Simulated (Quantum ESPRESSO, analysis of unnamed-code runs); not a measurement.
Entries from a set of simulations; values are calculated unless marked as measured.

## Vibrations at H_P in AlP (F-43m) from displaced atoms (Quantum ESPRESSO)

The cell holds 54 atoms: 27 Al, 26 P and 1 H. Its edges and angles: a = 11.525 Å, b = 11.525 Å, c = 11.525 Å, α = 60.0°, β = 60.0°, γ = 60.0°. It derives from AlP. Nearest the centre at fractional (0.417, 0.417, 0.417): H28 at 0.76 Å, Al33 at 2.33 Å, Al45 at 2.33 Å, Al29 at 2.78 Å, Al27 at 3.25 Å, P16 at 3.73 Å, P40 at 3.74 Å, P34 at 3.83 Å. The cell carries charge +1.

```yaml
method: Quantum ESPRESSO plane-wave DFT, LDA, GBRV 1.5 LDA potentials; relaxation of all atoms of a defect supercell at fixed charge in a uniform background (and 2 further levels or steps)
program: Quantum ESPRESSO 7.5 and analysis of the unnamed code runs 0.2.0
settings_of_one_run: cutoff 612.256 eV, 114 bands, valence H: 1.0, P: 5.0, Al: 3.0 e, potential kinds H: us, P: us, Al: us, LDA form PZ81
cost: 49 runs, 1.9 h in all on 4 MPI ranks of Arm Neoverse V1, shared host (the runs of this entry)
notes: The cell carries charge +1 in a uniform background. The program’s warnings: negative rho. Limits: harmonic modes at zero temperature, one cell at the zone centre, and LDA’s own bond lengths, which move frequencies by a few per cent; hydrogen in a bridge or a short hydrogen bond is strongly anharmonic, and modes on the outer displaced atoms depend on the cut.
atoms_displaced: 8
highest_modes: 732, 700, 610, 439 (2 modes) cm⁻¹
highest_mode_lies_on: H28, share 0.98
```

The highest mode lies at 732 cm⁻¹, with a share of 0.98 on H28. In the relaxed cell the nearest neighbours of H28 are Al45 at 1.95 Å, Al33 at 1.95 Å and Al29 at 3.29 Å.

[Logs are printed without paths, hosts, clocks, repeated set-up lines and the standing remarks that a program may print on its own settings, such as how far it seeks lower states.]

[Hosts, paths, dates, database ids (printed as entryN), source tags and the programs' standing remarks are cut or masked in the printed files.]
